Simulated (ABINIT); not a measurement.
# Beyond one shot: AgCl (Fm-3m), part 3 of 3

How far does self-consistency move the gap of AgCl (Fm-3m)?

ABINIT 10.8.3; PBE and many-body steps on it, plane waves. Known limits of the many-body steps: not at the basis limit; d shell near the gap, gap tends to lie low; no spin-orbit coupling; coarse k mesh.

So far. Step 11 (QSGW, cycle 3): Against the cycle before, the gap moves by +0.158 eV.

**14. QSGW, cycle 4**

This step: QSGW on PBE, plane waves, norm-conserving pseudopotentials.

Input file run.abi:

```
acell 3*1.0 Angstrom
rprim 
  0.000000000000 2.772662996800 2.772662996800
  2.772662996800 0.000000000000 2.772662996800
  2.772662996800 2.772662996800 0.000000000000
ntypat 2
znucl 47 17
natom 2
typat 1 2
xred 
  0.000000000000 0.000000000000 0.000000000000
  0.500000000000 0.500000000000 0.500000000000
pp_dirpath "pseudos"
pseudos "Ag.upf, Cl.upf"
ecut 37
ngkpt 4 4 4
nshiftk 1
shiftk 0 0 0
kptopt 1
chksymbreak 0
istwfk *1
occopt 1
irdwfk 1
optdriver 4
nband 82
gwcalctyp 28
ecutsigx 37
symsigma 0
nkptgw 8
kptgw 
  0.0000000000 0.0000000000 0.0000000000
  0.2500000000 0.0000000000 0.0000000000
  0.5000000000 0.0000000000 0.0000000000
  0.2500000000 0.2500000000 0.0000000000
  0.5000000000 0.2500000000 0.0000000000
  -0.2500000000 0.2500000000 0.0000000000
  0.5000000000 0.5000000000 0.0000000000
  -0.2500000000 0.5000000000 0.2500000000
bdgw 
  6 21
  6 21
  6 21
  6 21
  6 21
  6 21
  6 21
  6 21
ecuteps 5
irdscr 1
ppmodel 1
irdqps 1
rhoqpmix 0.3
indata_prefix "in"
outdata_prefix "out"
tmpdata_prefix "tmp"
```

The run is started by

```bash
OMP_NUM_THREADS=1 mpirun -n 4 abinit run.abi > log
```

What it wrote:

```text
.Version 10.8.3 of ABINIT. v10.8.2 released Aug 2026.

 Symmetries : space group Fm -3 m (#225); Bravais cF (face-center cubic)
[... echo of the input left out ...]
== DATASET  1 ==================================================================
-   mpi_nproc: 4, omp_nthreads: 1 (-1 if OMP is not activated)

--- !DatasetInfo
iteration_state: {dtset: 1, }
dimensions: {natom: 2, nkpt: 8, mband: 82, nsppol: 1, nspinor: 1, nspden: 1, mpw: 3119, }
cutoff_energies: {ecut:  37.0, pawecutdg:  -1.0, }
[...]
.  kptgw no:  3; Maximum DeltaE = (   0.038  -0.000) for band index:  5
[...]
.  kptgw no:  7; Maximum DeltaE = (   0.001   0.000) for band index:  6
.  kptgw no:  8; Maximum DeltaE = (   0.050  -0.004) for band index:  5

== END DATASET(S) ==============================================================
================================================================================

 -outvars: echo values of variables after computation  --------
           etotal      0.0000000000E+00
            nband          82
             nkpt           8
          spgroup         225
 [... the other variables as echoed above ...]

 Calculation completed.
```

Wall time 2 min (4 MPI ranks of Arm Neoverse V2, shared host); peak memory 1.5 GiB.

Numbers from this step:

```yaml
quasiparticle_gap_on_the_mesh: 2.949 eV
gap_of_the_density_functional_on_the_mesh: 0.9128 eV
k_of_the_valence_top: 0.5, 0, 0
k_of_the_conduction_bottom: 0, 0, 0
least_direct_quasiparticle_gap_on_the_computed_points: 5.358 eV
```

Against the cycle before, the gap moves by +0.044 eV.

**15. Screening, 4×4×4 mesh, 82 bands, screening to 136.1 eV**

This step: RPA screening on PBE, plane waves, norm-conserving pseudopotentials.

Input file run.abi:

```
acell 3*1.0 Angstrom
rprim 
  0.000000000000 2.772662996800 2.772662996800
  2.772662996800 0.000000000000 2.772662996800
  2.772662996800 2.772662996800 0.000000000000
ntypat 2
znucl 47 17
natom 2
typat 1 2
xred 
  0.000000000000 0.000000000000 0.000000000000
  0.500000000000 0.500000000000 0.500000000000
pp_dirpath "pseudos"
pseudos "Ag.upf, Cl.upf"
ecut 37
ngkpt 4 4 4
nshiftk 1
shiftk 0 0 0
kptopt 1
chksymbreak 0
istwfk *1
occopt 1
irdwfk 1
optdriver 3
nband 82
ecuteps 5
inclvkb 2
awtr 1
symchi 1
gwcalctyp 28
mbpt_sciss 2.351 eV
nqptdm 1
qptdm 
  0 0 0
indata_prefix "in"
outdata_prefix "out"
tmpdata_prefix "tmp"
```

What it wrote:

```text
.Version 10.8.3 of ABINIT. v10.8.2 released Aug 2026.

 Symmetries : space group Fm -3 m (#225); Bravais cF (face-center cubic)
[... echo of the input left out ...]
== DATASET  1 ==================================================================
-   mpi_nproc: 4, omp_nthreads: 1 (-1 if OMP is not activated)

--- !DatasetInfo
iteration_state: {dtset: 1, }
dimensions: {natom: 2, nkpt: 8, mband: 82, nsppol: 1, nspinor: 1, nspden: 1, mpw: 3119, }
cutoff_energies: {ecut:  37.0, pawecutdg:  -1.0, }
[...]
[... chi0 elements left out ...]
 For q-point:  0.000010 0.000020 0.000030
  dielectric constant =   4.1284
  dielectric constant without local fields =   4.4646

  Average fulfillment of the sum rule on Im[epsilon] for q-point    1 :     61.44  [%]
[... wings left out ...]
== END DATASET(S) ==============================================================
================================================================================

 -outvars: echo values of variables after computation  --------
           etotal      0.0000000000E+00
            nband          82
             nkpt           8
          spgroup         225
 [... the other variables as echoed above ...]

 Calculation completed.
```

Elapsed: 4.2 s, on 4 MPI ranks; peak memory 0.54 GiB.

This step gave:

| Quantity | Value |
| --- | --- |
| ε∞ with local fields, on this mesh, along the program's q direction | 4.128 |
| the same without local fields | 4.465 |
| plasma frequency | 29.00 eV |
| plane waves in the screening matrix | 169 |

This screening uses the functional's bands under a rigid shift, the mean opening of the cycle before.

**16. Screening, 4×4×4 mesh, 82 bands, screening to 136.1 eV**

This step: RPA screening on PBE from quasiparticle energies and orbitals, plane waves, norm-conserving pseudopotentials.

run.abi, as its differences from that of step 15:

```diff
@@ -29,7 +29,13 @@
 symchi 1
+irdqps 1
 gwcalctyp 28
-mbpt_sciss 2.351 eV
-nqptdm 1
+nqptdm 7
 qptdm 
-  0 0 0
+  0.2500000000 0.0000000000 0.0000000000
+  0.5000000000 0.0000000000 0.0000000000
+  0.2500000000 0.2500000000 0.0000000000
+  0.5000000000 0.2500000000 0.0000000000
+  -0.2500000000 0.2500000000 0.0000000000
+  0.5000000000 0.5000000000 0.0000000000
+  -0.2500000000 0.5000000000 0.2500000000
 indata_prefix "in"
```

Input file mrgscr.stdin:

```
2
merged
q0_SCR
out_SCR
1
```

The run is started by

```bash
OMP_NUM_THREADS=1 mpirun -n 4 abinit run.abi > log; mrgscr < mrgscr.stdin
```

What it wrote:

```text
.Version 10.8.3 of ABINIT. v10.8.2 released Aug 2026.

 Symmetries : space group Fm -3 m (#225); Bravais cF (face-center cubic)
[... echo of the input left out ...]
== DATASET  1 ==================================================================
-   mpi_nproc: 4, omp_nthreads: 1 (-1 if OMP is not activated)

--- !DatasetInfo
iteration_state: {dtset: 1, }
dimensions: {natom: 2, nkpt: 8, mband: 82, nsppol: 1, nspinor: 1, nspden: 1, mpw: 3119, }
cutoff_energies: {ecut:  37.0, pawecutdg:  -1.0, }
[...]
q-point number  1        q = ( 0.250000, 0.000000, 0.000000) [r.l.u.]
--------------------------------------------------------------------------------
[... chi0 elements left out ...]
  Average fulfillment of the sum rule on Im[epsilon] for q-point    2 :     79.54  [%]

--------------------------------------------------------------------------------
  q-point number  2        q = ( 0.500000, 0.000000, 0.000000) [r.l.u.]
--------------------------------------------------------------------------------
[... chi0 elements left out ...]
  Average fulfillment of the sum rule on Im[epsilon] for q-point    3 :     71.58  [%]

 [... 5 further q-points ...]
```

It took 13 s on 4 MPI ranks; peak memory 0.64 GiB; 51 s of CPU time.

This step gave:

* plasma frequency: 29.00 eV
* plane waves in the screening matrix: 169

This screening reads the quasiparticle levels of the cycle before.

**17. QSGW, cycle 5**

This step: QSGW on PBE, plane waves, norm-conserving pseudopotentials.

run.abi, as its differences from that of step 16:

```diff
@@ -23,12 +23,10 @@
 irdwfk 1
-optdriver 3
+optdriver 4
 nband 82
-ecuteps 5
-inclvkb 2
-awtr 1
-symchi 1
-irdqps 1
 gwcalctyp 28
-nqptdm 7
-qptdm 
+ecutsigx 37
+symsigma 0
+nkptgw 8
+kptgw 
+  0.0000000000 0.0000000000 0.0000000000
   0.2500000000 0.0000000000 0.0000000000
@@ -40,2 +38,16 @@
   -0.2500000000 0.5000000000 0.2500000000
+bdgw 
+  6 21
+  6 21
+  6 21
+  6 21
+  6 21
+  6 21
+  6 21
+  6 21
+ecuteps 5
+irdscr 1
+ppmodel 1
+irdqps 1
+rhoqpmix 0.3
 indata_prefix "in"
```

The run is started by

```bash
OMP_NUM_THREADS=1 mpirun -n 4 abinit run.abi > log
```

What it wrote:

```text
.Version 10.8.3 of ABINIT. v10.8.2 released Aug 2026.

 Symmetries : space group Fm -3 m (#225); Bravais cF (face-center cubic)
[... echo of the input left out ...]
== DATASET  1 ==================================================================
-   mpi_nproc: 4, omp_nthreads: 1 (-1 if OMP is not activated)

--- !DatasetInfo
iteration_state: {dtset: 1, }
dimensions: {natom: 2, nkpt: 8, mband: 82, nsppol: 1, nspinor: 1, nspden: 1, mpw: 3119, }
cutoff_energies: {ecut:  37.0, pawecutdg:  -1.0, }
[...]
.  kptgw no:  3; Maximum DeltaE = (   0.007   0.000) for band index: 16
[...]
.  kptgw no:  7; Maximum DeltaE = (   0.006  -0.000) for band index: 15
.  kptgw no:  8; Maximum DeltaE = (   0.009   0.000) for band index: 15

== END DATASET(S) ==============================================================
================================================================================

 -outvars: echo values of variables after computation  --------
           etotal      0.0000000000E+00
            nband          82
             nkpt           8
          spgroup         225
 [... the other variables as echoed above ...]

 Calculation completed.
```

Wall time 2 min (4 MPI ranks); peak memory 1.5 GiB; 7.9 min of CPU time.

This step gave:

| Item | Value |
| --- | --- |
| quasiparticle gap on the mesh | 2.951 eV |
| gap of the density functional on the mesh | 0.9128 eV |
| k of the valence top | 0.5, 0, 0 |
| k of the conduction bottom | 0, 0, 0 |
| least direct quasiparticle gap on the computed points | 5.352 eV |

Against the cycle before, the gap moves by +0.002 eV.

**18. The runs together**

Times are wall times on 4 MPI ranks of Arm Neoverse V2, shared host, good to a factor of about two. A run's time includes the screening step that it read.

```csv
run,mesh,bands,screening cutoff (eV),DFT gap (eV),gap on the mesh (eV),direct (eV),ε∞ used,time
G0W0,4×4×4,82,136.1,0.913,2.090,4.625,5.28,20 s
"QSGW, cycle 1",4×4×4,82,136.1,0.913,2.366,4.967,5.28,2.2 min
"QSGW, cycle 2",4×4×4,82,136.1,0.913,2.747,5.236,4.34,2.2 min
"QSGW, cycle 3",4×4×4,82,136.1,0.913,2.905,5.338,4.20,2.3 min
"QSGW, cycle 4",4×4×4,82,136.1,0.913,2.949,5.358,4.14,2.2 min
"QSGW, cycle 5",4×4×4,82,136.1,0.913,2.951,5.352,4.13,2.2 min
```

**19. Results**

```
G0W0          : 2.090 eV
QSGW, cycle 1 : 2.366 eV
QSGW, cycle 2 : 2.747 eV
QSGW, cycle 3 : 2.905 eV
QSGW, cycle 4 : 2.949 eV
QSGW, cycle 5 : 2.951 eV
known limits  : not at the basis limit; d shell near the gap, gap tends to lie low; no spin-orbit coupling; coarse k mesh
```

Only the bands that the input lists are updated; the others, empty or deep, keep the functional's energies or take a rigid shift. QSGW ends at 2.95 eV, +0.86 eV from G0W0, after 5 cycles that took 11 min beside the first screening; the last moved the gap by 0.002 eV. Bands and cutoff are finite, so the gap is not at the basis limit. The miss can reach some tenths of an eV and take either sign; the mesh is an error of its own. The 4×4×4 mesh is coarse for this cell, which bears on the long-range parts of exchange and screening. In the updated screening the q = 0 part is built from Kohn-Sham bands under a rigid shift, the other q from the quasiparticle levels. A d shell, filled or nearly so, lies near the gap. One-shot GW converges very slowly in bands there, not always from below, and on a semilocal start the gap tends to come out low; starts rich in exact exchange can overshoot instead. The many-body steps are scalar-relativistic: spin-orbit coupling is not in them.

[Paths, hosts, dates, memory and timing lines, banners, echoed tables and standing remarks are left out of the program output.]

[Logs are printed without paths, hosts, clocks, repeated set-up lines and the standing remarks that a program may print on its own settings, such as how far it seeks lower states.]

[Runs of the session that timed out or met a known fault of the program may be left out.]

[Hosts, paths, dates, database ids (printed as entryN), source tags and the programs' standing remarks are cut or masked in the printed files.]

[G0W0 gaps are taken among the corrected bands and points alone; a level outside them can change the order at an edge.]

[Where the unnamed code stands beside ABINIT at settings called matched, ABINIT's density can come from a denser mesh and the files from another edition; pairs whose starting gaps differed by over 0.03 eV were left out, so agreement reads better than it is.]
